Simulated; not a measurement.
# Bands by layer and vacuum level of bilayer YCl, part 2 of 4

Aim: the bands that angle-resolved photoemission would see on bilayer YCl, and the vacuum level.

DFT, LDA, plane-wave PAW, default files, scalar-relativistic (the session's first sound run).

So far. Step 2 (The crystal that the slab is cut from): At the Fermi level the DOS is 12.90 states/eV a cell, and on the broadened curves Y 4d holds 84 % of the total there.

### 3. Relaxation

System of this step: YCl. The cell holds 8 atoms: 4 Cl and 4 Y. Cell: a = 3.752 Å, b = 3.752 Å, c = 30.324 Å, α = 90.0°, β = 90.0°, γ = 120.0°. It derives from YCl. How the cell was made: sheets cut from a layered crystal; 2 sheets. Regions: L1, 1 atom (1 Cl); L2, 1 atom (1 Y); L3, 1 atom (1 Y); mid, 2 atoms (2 Cl); rest, 3 atoms (2 Y and 1 Cl). Vacuum lies along c.

The cut or typed positions aren't at rest, and spectra shift with geometry, so the relaxation comes first. A dispersion term is on, which sets the spacing of the sheets. Its parameters are those fitted for PBE, a rough choice beside LDA, which binds strongly by itself.

Input file input.yaml:

```yaml
crystal:
  lattice:
    - [3.7523, 0.0, 0.0]
    - [-1.87615, 3.249587123, 0.0]
    - [0.0, 0.0, 30.324085]
  atoms:
    - { symbol: Cl, position: [0.0, 0.0, 0.752671845] }
    - { symbol: "Y", position: [0.666666667, 0.333333333, 0.696815361] }
    - { symbol: "Y", position: [0.333333333, 0.666666667, 0.605749415] }
    - { symbol: Cl, position: [0.0, 0.0, 0.549892932] }
    - { symbol: Cl, position: [0.333333333, 0.666666667, 0.450107068] }
    - { symbol: "Y", position: [0.0, 0.0, 0.394250585] }
    - { symbol: "Y", position: [0.666666667, 0.333333333, 0.303184639] }
    - { symbol: Cl, position: [0.333333333, 0.666666667, 0.247328155] }
kpoints:
  mp_grid: { grid: [6, 6, 1] }
scf:
  occupations: { method: fermi_dirac, width: 0.02 }
  n_extra_bands: 8
hamiltonian:
  xc: lda
  pseudopotentials: { kind: paw }
  dispersion: d3bj
output:
  forces: true
  write_potential: true
  volumetric_format: []
relax:
  f_tol: 0.03
  max_steps: 45
  cell: { fix: [c, alpha, beta] }
```

Started as:

```bash
$ dft run input.yaml --threads 4 --pin off --max-ram 8192MiB --backend cpu --events-out ev --progress --plain --runs-dir out
```

Numbers of over 12 decimals in the logs are rounded to 6 here.

Output:

```text
Warning: the engine holds no damping parameters fitted to this dispersion correction and functional, so the run takes those fitted to pbe (hamiltonian.dispersion, under Limitations)
[...]
Crystal: 8 atoms, lattice volume = 369.754 Å³
Basis set: ecut = 420 eV, 7289 PW (Γ)
Bands: 44, of which v1, the nominal top of the filled ones, is band 36 counted from 1 (35 counted from 0)
Symmetry: 12 space group operations
[...]
k-points: 7 of 36
[...]
SCF iter   1: F=—  HF=-19172.101826 eV  |F-HF|=—  |Δ(HF+E_count)|=         —  Δρ=5.40e-3  dr2=3.41e-1  ethr=1.77e-3  ⟨swp⟩=8.3  Hψ=1416  notcnv=0  defer=1
[...]
SCF iter  12: F=-19172.073585 eV  HF=-19172.073585 eV  |F-HF|=7.19e-8  |Δ(HF+E_count)|=   3.07e-7  Δρ=3.25e-6  dr2=5.55e-8  ethr=1.39e-10  ⟨swp⟩=9.0  Hψ=2311  notcnv=0
SCF 1 converged in 12 iterations: F = -19172.073585 eV  dr2 = 5.55e-8
[...]
relax step   1: F+E_penalty+E_count = -19172.07358505 eV  Δ(F+E_penalty+E_count) = +0.000e0 eV  max|allowed force component| = 2.303e-1 eV/Å  Δτ_max = 0.0000 Å  P = -2.446 GPa  Ω = 369.754 Å³  fix = [c, alpha, beta]  reactions: c -1.349 GPa  (12 SCF iters, dr2 threshold 1.00e-7 eV, accepted)
Crystal: 8 atoms, lattice volume = 334.590 Å³
Basis set: ecut = 420 eV, 6455 PW (Γ)
[...]
iter 1 solved again at ethr=3.19e-4 eV; its pass at ethr=3.10e-3 eV (dr2=2.30e-1 eV) is discarded
[...]
SCF iter   9: F=-19172.458301 eV  HF=-19172.458301 eV  |F-HF|=2.44e-7  |Δ(HF+E_count)|=   1.17e-7  Δρ=3.88e-6  dr2=2.83e-7  ethr=1.11e-9  ⟨swp⟩=10.4  Hψ=2241  notcnv=0
SCF 2 converged in 9 iterations: F = -19172.458301 eV  dr2 = 2.83e-7
[...]
relax step   2: F+E_penalty+E_count = -19172.45830099 eV  Δ(F+E_penalty+E_count) = -3.847e-1 eV  max|allowed force component| = 2.160e-1 eV/Å  Δτ_max = 0.0662 Å  P = +0.008 GPa  Ω = 334.590 Å³  energy of the carried Pulay correction = +3.412e-4 eV  fix = [c, alpha, beta]  reactions: c +0.344 GPa  (9 SCF iters, dr2 threshold 8.00e-7 eV, accepted)
Crystal: 8 atoms, lattice volume = 326.680 Å³
Basis set: ecut = 420 eV, 6335 PW (Γ)
[...]
SCF iter   1: F=—  HF=-19172.403475 eV  |F-HF|=—  |Δ(HF+E_count)|=         —  Δρ=5.94e-3  dr2=4.11e-1  ethr=5.18e-4  ⟨swp⟩=2.0  Hψ=1571  notcnv=0
eigensolver tolerance schedule calibrated: the retry pair's looser diagonalisation under-reported the residual by θ = 0.09 (0.12/decade); ethr = c·dr2/N_el runs at the constant in force after the calibration composes with the one it found (an armed cap, an earlier calibration), c = 7.1e-2
[...]
SCF iter   2: F=—  HF=-19172.386549 eV  |F-HF|=—  |Δ(HF+E_count)|=   1.69e-2  Δρ=5.02e-3  dr2=9.14e-1  ethr=4.02e-4  ⟨swp⟩=3.6  Hψ=546  notcnv=0
[...]
SCF iter   9: F=-19172.355890 eV  HF=-19172.355890 eV  |F-HF|=2.25e-7  |Δ(HF+E_count)|=   1.16e-7  Δρ=4.80e-6  dr2=2.85e-7  ethr=7.84e-10  ⟨swp⟩=9.0  Hψ=2338  notcnv=0
SCF 3 converged in 9 iterations: F = -19172.355890 eV  dr2 = 2.85e-7
relax step   3: F+E_penalty+E_count = -19172.35589021 eV  Δ(F+E_penalty+E_count) = +1.024e-1 eV  max|allowed force component| = 6.893e-1 eV/Å  Δτ_max = 0.1947 Å  P = -0.054 GPa  Ω = 326.680 Å³  energy of the carried Pulay correction = +4.227e-4 eV  fix = [c, alpha, beta]  (9 SCF iters, dr2 threshold 8.00e-7 eV, rejected (line search))
[...]
relax step   4: F+E_penalty+E_count = -19172.49238837 eV  Δ(F+E_penalty+E_count) = -3.409e-2 eV  max|allowed force component| = 7.365e-2 eV/Å  Δτ_max = 0.0939 Å  P = -0.053 GPa  Ω = 331.836 Å³  energy of the carried Pulay correction = +3.694e-4 eV  fix = [c, alpha, beta]  reactions: c -0.170 GPa  (12 SCF iters, accepted)
[...]
relax step   5: F+E_penalty+E_count = -19172.49523369 eV  Δ(F+E_penalty+E_count) = -2.845e-3 eV  max|allowed force component| = 5.701e-2 eV/Å  Δτ_max = 0.0363 Å  P = +0.008 GPa  Ω = 331.195 Å³  energy of the carried Pulay correction = +3.760e-4 eV  fix = [c, alpha, beta]  reactions: c -0.127 GPa  (8 SCF iters, dr2 threshold 3.39e-7 eV, accepted)
[...]
relax step   6: F+E_penalty+E_count = -19172.49613006 eV  Δ(F+E_penalty+E_count) = -8.964e-4 eV  max|allowed force component| = 5.857e-3 eV/Å  Δτ_max = 0.0217 Å  P = -0.015 GPa  Ω = 332.169 Å³  energy of the carried Pulay correction = +3.660e-4 eV  fix = [c, alpha, beta]  reactions: c -0.035 GPa  (8 SCF iters, dr2 threshold 2.03e-7 eV, accepted)
[...]
SCF iter   7: F=-19172.495665 eV  HF=-19172.495665 eV  |F-HF|=4.00e-11  |Δ(HF+E_count)|=  7.28e-12  Δρ=3.98e-8  dr2=3.07e-11  ethr=1.00e-12  ⟨swp⟩=5.0  Hψ=1315  notcnv=0
SCF 7 converged in 7 iterations: F = -19172.495665 eV  dr2 = 3.07e-11
relax step   7: F+E_penalty+E_count = -19172.49566541 eV  Δ(F+E_penalty+E_count) = +4.646e-4 eV  max|allowed force component| = 5.876e-3 eV/Å  Δτ_max = 0.0000 Å  P = -0.014 GPa  Ω = 332.169 Å³  fix = [c, alpha, beta]  reactions: c -0.034 GPa  stress off target by 3.50e-3 GPa on what of the cell is left free  SCF on the basis re-selected at this cell (its energy is not comparable with the rows above)  (7 SCF iters)
basis re-selected at this cell: Δ(F+E_penalty+E_count) = +4.646e-4 eV, ΔP = +0.001 GPa vs the last step (what re-selecting the basis moved, of the pressure what is left beyond the Pulay correction that the steps carried, after the strain that the cell walked since its last selection, with what the two solves' SCF thresholds leave and, on support functions, any second-order correction that the steps lacked; it is no measure of the basis error at this ecutwfc). The dense FFT grid was sized anew with the basis: this SCF ran on 24×24×216 points, the steps before it on 27×27×216, so part of this shift can come from that change (see relax.cell in the input reference). [rest of the remark cut]
WARN: The output density's exchange-correlation potential varies sharply where the density is thin. Do not read a vacuum level from v_tot or v_xc, or from such a field of the output density. On a cell that repeats whose density bears no net charge and no dipole along the vacuum's axis use v_es (v_loc + v_h of the components); under efield.dipole_correction with no amplitude use v_es + v_field, which holds any externa [...]
SCF converged after 7 iterations
Free energy (F): -19172.495665 eV
[...]
Internal energy: -19172.487497 eV  (E = F + TS)
E sigma→0 (E₀):  -19172.491581 eV
Entropy (-TS):   -0.008168 eV (-1.021 meV/atom)
Fermi energy:    3.076797 eV
[...]
--- Forces (eV/Å), atoms counted from 1 ---
  atom   1  Cl    -0.00000000    -0.00000000    -0.00576554
  atom   2  Y     -0.00000000    -0.00000000     0.00173431
  atom   3  Y      0.00000000     0.00000000     0.00401892
  atom   4  Cl     0.00000000     0.00000000    -0.00587617
  atom   5  Cl     0.00000000    -0.00000000     0.00587617
  atom   6  Y     -0.00000000    -0.00000000    -0.00401892
  atom   7  Y      0.00000000     0.00000000    -0.00173431
  atom   8  Cl    -0.00000000     0.00000000     0.00576554
  max |Σ_I F_I| component: 3.70e-17 eV/Å
--- Stress (GPa, compression-positive) ---
       -0.003502       0.000000       0.000000
       -0.000000      -0.003502       0.000000
        0.000000       0.000000      -0.034477
  P = ⅓ Tr σ = -0.0138 GPa (-0.138 kbar)
--- Band table (eV; the first three rows and the last of 7) ---
  k-point 0: bands = [... 32 lower, 1.0423, 1.3317, 2.5961, 2.8223, 4.6948, 4.7571, 4.9384, 4.9384, ... 4 higher]
  k-point 1: bands = [... 32 lower, 1.4258, 1.5015, 2.8189, 2.8333, 4.1407, 4.1732, 4.8118, 4.8554, ... 4 higher]
  k-point 2: bands = [... 32 lower, 1.8840, 1.9615, 2.7843, 2.8916, 3.3410, 3.3845, 4.2785, 4.3668, ... 4 higher]
  k-point 6: bands = [... 32 lower, 2.6075, 2.6075, 3.1399, 3.1432, 3.1495, 3.1495, 5.3894, 5.5755, ... 4 higher]
--- Relaxed structure (6 steps of the walk, 5 accepted, 1 SCFs on fresh bases) ---
  F+E_penalty+E_count = -19172.49566541 eV   max|allowed force component| = 5.876e-3 eV/Å   (the final SCF, on the basis selected at the relaxed cell)
  cell:  # Å, volume = 332.1688 Å³
    - [3.556479, 0, 0]
    - [-1.778240, 3.080001, 0]
    - [0, 0, 30.324085]
  atoms:
    - { symbol: Cl, position: [-4.7553860157773234e-17, -1.3010426076288411e-17, 0.749940] }
    - { symbol: Y, position: [0.666667, 0.333333, 0.692153] }
    - { symbol: Y, position: [0.333333, 0.666667, 0.601011] }
[...]
- { symbol: Cl, position: [0.333333, 0.666667, 0.456411] }
    - { symbol: Y, position: [-4.085175617242444e-17, -1.3010426076288405e-17, 0.398989] }
    - { symbol: Y, position: [0.666667, 0.333333, 0.307847] }
    - { symbol: Cl, position: [0.333333, 0.666667, 0.250060] }
```

Elapsed: 16 s, on 4 threads of Arm Neoverse V1, shared host; peak memory 0.76 GiB.

Step by step:

| step | energy less that of the first step (eV) | largest force component (eV/Å) | pressure (GPa) | volume (Å³) |
| --- | --- | --- | --- | --- |
| 1 | 0.0000 | 0.2303 | -2.45 | 369.75 |
| 2 | -0.3847 | 0.2160 | 0.01 | 334.59 |
| 3 | -0.2823 | 0.6893 | -0.05 | 326.68 |
| 4 | -0.4188 | 0.0737 | -0.05 | 331.84 |
| 5 | -0.4216 | 0.0570 | 0.01 | 331.19 |
| 6 | -0.4225 | 0.0059 | -0.01 | 332.17 |
| 7* | -0.4221 | 0.0059 | -0.01 | 332.17 |

Relaxation steps marked * repeat the geometry before them on a plane-wave basis chosen anew for their cell, so energy and pressure can jump there. Relaxation step 3 was tried and not accepted.

Forces are held to the 12 operations that the run works with; a distortion that breaks them can't arise in this run.

| cell as run | before | after | change |
| --- | --- | --- | --- |
| a (Å) | 3.752 | 3.556 | -5.2 % |
| b (Å) | 3.752 | 3.556 | -5.2 % |

The atoms that moved most (Å, along periodic axes as changes of fractional coordinates times the final cell, across vacuum about the mean position):

| atom | dx | dy | dz | length |
| --- | --- | --- | --- | --- |
| Cl4 | 0.000 | 0.000 | -0.191 | 0.191 |
| Cl5 | 0.000 | 0.000 | 0.191 | 0.191 |
| Y3 | 0.000 | 0.000 | -0.144 | 0.144 |
| Y6 | 0.000 | 0.000 | 0.144 | 0.144 |
| Y7 | 0.000 | 0.000 | 0.141 | 0.141 |
| Y2 | 0.000 | 0.000 | -0.141 | 0.141 |
| Cl1 | 0.000 | 0.000 | -0.083 | 0.083 |
| Cl8 | 0.000 | 0.000 | 0.083 | 0.083 |

This step gave:

```
free energy               : -19172.4957 eV
energy at zero smearing   : -19172.4916 eV
smearing term TS          : 0.008168 eV
Fermi energy              : 3.077 eV
pressure                  : -0.01383 GPa
work function, upper face : 5.001 eV
work function, lower face : 5.001 eV
```

The relaxation ends with a largest force component of 0.0059 eV/Å.

### 4. Bands by layer

This is the main run. States are solved along the surface zone's path and weighed by where they lie along the normal, since photoemission sees the top layers.

Input file input.yaml:

```yaml
crystal:
  lattice:
    - [3.5564792317, 0.0, 0.0]
    - [-1.7782396159, 3.0800013627, 0.0]
    - [0.0, 0.0, 30.324085]
  atoms:
    - { symbol: Cl, position: [0.0, 0.0, 0.7499400271] }
    - { symbol: "Y", position: [0.6666666667, 0.3333333333, 0.6921533141] }
    - { symbol: "Y", position: [0.3333333333, 0.6666666667, 0.6010114019] }
    - { symbol: Cl, position: [0.0, 0.0, 0.5435885796] }
    - { symbol: Cl, position: [0.3333333333, 0.6666666667, 0.4564114204] }
    - { symbol: "Y", position: [0.0, 0.0, 0.3989885981] }
    - { symbol: "Y", position: [0.6666666667, 0.3333333333, 0.3078466859] }
    - { symbol: Cl, position: [0.3333333333, 0.6666666667, 0.2500599729] }
kpoints:
  mp_grid: { grid: [12, 12, 1] }
scf:
  occupations: { method: fermi_dirac, width: 0.02 }
  n_extra_bands: 12
hamiltonian:
  xc: lda
  pseudopotentials: { kind: paw }
output:
  forces: true
  write_potential: true
  volumetric_format: []
  efg: { contact_densities: true }
  dos:
    projected: true
    de: 0.05
    e_range: [-30, 12]
    method: { smearing: { sigma: 0.12, scheme: gaussian } }
  eigenstates:
    kpoints:
      - [0.33333333, 0.33333333, 0.0]
      - [0.31666667, 0.31666667, 0.0]
      - [0.3, 0.3, 0.0]
      - [0.28333333, 0.28333333, 0.0]
      - [0.26666667, 0.26666667, 0.0]
      - [0.25, 0.25, 0.0]
      # [... 40 more points ...]
      - [0.36666667, 0.26666667, 0.0]
      - [0.35, 0.3, 0.0]
    e_range: [-8.0, 6.0]
    unfold:
      supercell_matrix: [[1, 0, 0], [0, 1, 0], [0, 0, 1]]
      layers:
        axis: 3
        edges: [0.118152, 0.353418, 0.396641, 0.603359, 0.646581, 0.881848]
```

Output:

```text
[...]
Crystal: 8 atoms, lattice volume = 332.169 Å³
Basis set: ecut = 420 eV, 6419 PW (Γ)
Bands: 48, of which v1, the nominal top of the filled ones, is band 36 counted from 1 (35 counted from 0)
Symmetry: 12 space group operations
[...]
k-points: 19 of 144
[...]
SCF iter   1: F=—  HF=-19170.356800 eV  |F-HF|=—  |Δ(HF+E_count)|=         —  Δρ=6.64e-3  dr2=5.91e-1  ethr=1.77e-3  ⟨swp⟩=8.3  Hψ=4305  notcnv=0  defer=16
[...]
SCF iter  11: F=-19170.321189 eV  HF=-19170.321189 eV  |F-HF|=1.06e-9  |Δ(HF+E_count)|=   1.99e-7  Δρ=2.07e-6  dr2=2.60e-8  ethr=1.39e-10  ⟨swp⟩=21.3  Hψ=7127  notcnv=0
SCF 1 converged in 11 iterations: F = -19170.321189 eV  dr2 = 2.60e-8
[...]
NSCF: frozen V_eff on 48 k-points
[...]
SCF converged after 11 iterations
Free energy (F): -19170.321189 eV
[...]
Internal energy: -19170.304170 eV  (E = F + TS)
E sigma→0 (E₀):  -19170.312680 eV
Entropy (-TS):   -0.017019 eV (-2.127 meV/atom)
Fermi energy:    3.104693 eV
[...]
--- Forces (eV/Å), atoms counted from 1 ---
  atom   1  Cl    -0.00000000    -0.00000000     0.06303964
  atom   2  Y     -0.00000000     0.00000000     0.06570160
  atom   3  Y      0.00000000     0.00000000     0.01571184
  atom   4  Cl    -0.00000000     0.00000000     0.01045692
  atom   5  Cl    -0.00000000    -0.00000000    -0.01045692
  atom   6  Y     -0.00000000     0.00000000    -0.01571184
  atom   7  Y      0.00000000    -0.00000000    -0.06570160
  atom   8  Cl     0.00000000     0.00000000    -0.06303964
  max |Σ_I F_I| component: 1.85e-17 eV/Å
[...]
atom   1  Cl V_zz =    +0.249989   η = 0.0000   by run symmetry: allowed
            electrostatic potential = -1771.588526 V   contact ρ = 23905.665681 e/Å³
  atom   2  Y  V_zz =    -4.892706   η = 0.0000   by run symmetry: allowed
            electrostatic potential = -5708.273308 V   contact ρ = 441934.468632 e/Å³
  atom   3  Y  V_zz =    -4.813354   η = 0.0000   by run symmetry: allowed
            electrostatic potential = -5708.285208 V   contact ρ = 441934.351289 e/Å³
  atom   4  Cl V_zz =    +0.119863   η = 0.0000   by run symmetry: allowed
            electrostatic potential = -1771.540645 V   contact ρ = 23905.955541 e/Å³
  atom   5  Cl V_zz =    +0.119863   η = 0.0000   by run symmetry: allowed
            electrostatic potential = -1771.540645 V   contact ρ = 23905.955541 e/Å³
  atom   6  Y  V_zz =    -4.813354   η = 0.0000   by run symmetry: allowed
            electrostatic potential = -5708.285208 V   contact ρ = 441934.351289 e/Å³
  atom   7  Y  V_zz =    -4.892706   η = 0.0000   by run symmetry: allowed
            electrostatic potential = -5708.273308 V   contact ρ = 441934.468632 e/Å³
  atom   8  Cl V_zz =    +0.249989   η = 0.0000   by run symmetry: allowed
            electrostatic potential = -1771.588526 V   contact ρ = 23905.665681 e/Å³
--- Band table (eV; the first three rows and the last of 19) ---
  k-point 0: bands = [... 32 lower, 1.0563, 1.3445, 2.6049, 2.8306, 4.7025, 4.7661, 4.9467, 4.9467, ... 8 higher]
  k-point 1: bands = [... 32 lower, 1.1945, 1.4059, 2.6805, 2.8307, 4.6663, 4.7080, 4.8023, 4.8434, ... 8 higher]
  k-point 2: bands = [... 32 lower, 1.4400, 1.5156, 2.8288, 2.8431, 4.1497, 4.1822, 4.8195, 4.8634, ... 8 higher]
  k-point 18: bands = [... 32 lower, 2.6232, 2.6232, 3.1565, 3.1598, 3.1646, 3.1646, 5.3954, 5.5820, ... 8 higher]
```

Wall time 17 s (4 threads); peak memory 0.92 GiB.

This step gave:

```
free energy                                    : -19170.3212 eV
energy at zero smearing                        : -19170.3127 eV
smearing term TS                               : 0.01702 eV
Fermi energy                                   : 3.105 eV
share of occupied states in no projected shell : 0.0065 of the occupied states in the window
DOS at the Fermi level                         : 11.69 states/eV/cell
work function, upper face                      : 4.968 eV
work function, lower face                      : 4.968 eV
```

A(k,E), total over k along the path and E. Zero: Fermi level.

Ten even steps from '_' (0.1 eV⁻¹) to '@' (9.9 eV⁻¹), each cell a mean:
```
++==--::....::::--====::..::==++++====------------::....::==
++++**####**++++++++++********++**++--..__________....::++++
____....::--==++++**##@@@@@@##++==::________________..--..__
________________..----......::--..::----::..______::::______
______________::--..____________::::..__..::----::..________
::::....::----..__________________..------::............::::
++++++++++--------::::......::::::--------==++**********++++
--------..__________............________..::::::::----------
________::--::..____________________..----::......__________
____________..::----::......::::--::..______________________
____________________....::....______________________________
____________________________________________________________
____________________________________________________________
________________..::--**##**==--::..________________________
........::--++****%%@@%%**##@@%%******++++++++++==--........
****##%%%%**==++**==..........--**++--====++******%%%%##****
++**++====**%%##==::..........::==**##++==----------==++**++
####**++++==::....::----------::....::====--......::--++**##
..::::::................................::==++++++++==::::..
______________________________________________..____________
____________________________________________________________
____________________________________________________________
```
Columns: k along the path (Å⁻¹) from 0 to 2.79; rows upwards: E (eV) from -7.7 to 3.00.

A(k,E), top over k along the path and E. Zero: Fermi level.

Values in eV⁻¹, 12 rows by 16 columns, each cell a mean:
```
1.36 1.27 1.08 0.94 1.06 1.28 1.14 1.24 1.42 1.20 0.68 0.51 0.49 0.50 0.55 1.21
0.14 0.31 0.59 0.88 1.07 1.43 1.50 1.50 1.09 0.59 0.32 0.11 0.08 0.21 0.52 0.18
0.12 0.11 0.13 0.39 0.52 0.19 0.10 0.12 0.40 0.55 0.48 0.53 0.54 0.42 0.13 0.12
1.28 1.11 0.98 0.70 0.51 0.47 0.42 0.45 0.49 0.55 0.83 0.97 1.02 1.05 1.16 1.29
0.23 0.41 0.52 0.45 0.21 0.14 0.17 0.15 0.15 0.31 0.52 0.55 0.53 0.50 0.37 0.23
0.03 0.03 0.05 0.14 0.40 0.50 0.52 0.51 0.47 0.29 0.09 0.05 0.04 0.04 0.03 0.03
0.03 0.03 0.04 0.05 0.06 0.09 0.12 0.11 0.08 0.06 0.05 0.04 0.04 0.04 0.03 0.03
0.08 0.09 0.14 0.49 0.96 1.58 1.93 1.83 1.17 0.92 0.75 0.56 0.44 0.21 0.10 0.08
1.48 1.88 1.92 1.69 1.30 0.60 0.23 0.33 1.05 1.27 1.28 1.46 1.58 1.84 1.91 1.50
1.57 1.14 1.09 0.98 0.90 0.94 0.94 0.94 0.93 0.97 1.12 1.00 0.85 0.93 1.09 1.55
0.08 0.09 0.07 0.05 0.05 0.06 0.07 0.07 0.05 0.05 0.07 0.18 0.33 0.24 0.12 0.08
0.02 0.02 0.02 0.02 0.02 0.02 0.02 0.02 0.02 0.02 0.02 0.02 0.03 0.03 0.02 0.02
```
Columns: k along the path (Å⁻¹) from 0 to 2.79; rows upwards: E (eV) from -7.7 to 3.00.

A(k,E), middle over k along the path and E. Zero: Fermi level.

Values in eV⁻¹, 12 rows by 16 columns, each cell a mean:
```
1.61 1.45 1.18 1.00 1.21 1.49 1.31 1.43 1.63 1.28 0.69 0.44 0.42 0.46 0.60 1.42
0.23 0.43 0.74 1.07 1.24 1.65 1.77 1.74 1.26 0.71 0.37 0.12 0.09 0.24 0.64 0.29
0.10 0.10 0.12 0.39 0.55 0.21 0.12 0.14 0.44 0.56 0.51 0.59 0.60 0.47 0.12 0.10
0.89 0.87 0.89 0.68 0.53 0.51 0.48 0.50 0.52 0.57 0.82 0.87 0.81 0.82 0.87 0.90
0.14 0.24 0.29 0.28 0.16 0.13 0.16 0.14 0.13 0.21 0.32 0.40 0.45 0.41 0.26 0.14
0.03 0.04 0.05 0.10 0.27 0.36 0.37 0.37 0.33 0.19 0.07 0.05 0.05 0.05 0.04 0.03
0.05 0.05 0.06 0.07 0.10 0.13 0.17 0.15 0.11 0.09 0.08 0.07 0.07 0.06 0.05 0.05
0.24 0.27 0.39 0.89 1.63 2.72 3.57 3.28 1.98 1.38 1.10 0.92 0.83 0.53 0.27 0.24
2.06 2.65 2.94 2.99 2.99 2.07 1.20 1.52 2.76 2.77 2.66 2.78 2.92 3.22 2.80 2.05
3.49 2.65 2.32 1.90 0.88 0.37 0.31 0.33 0.56 1.50 1.73 1.17 0.80 0.95 2.18 3.47
0.40 0.62 0.52 0.35 0.56 0.83 0.88 0.86 0.72 0.43 0.64 1.26 1.59 1.46 0.95 0.42
0.05 0.05 0.05 0.04 0.04 0.04 0.05 0.05 0.04 0.04 0.05 0.06 0.07 0.07 0.06 0.05
```
Columns: k along the path (Å⁻¹) from 0 to 2.79; rows upwards: E (eV) from -7.7 to 3.00.

(Continued in part 3 of 4.)

[Logs are printed without paths, hosts, clocks, repeated set-up lines and the standing remarks that a program may print on its own settings, such as how far it seeks lower states.]

[Hosts, paths, dates, database ids (printed as entryN), source tags and the programs' standing remarks are cut or masked in the printed files.]

[Maps of the electrostatic potential energy from the program leave out the sawtooth potential of an applied field or a dipole correction, so their vacuum need not be flat; work functions include it.]
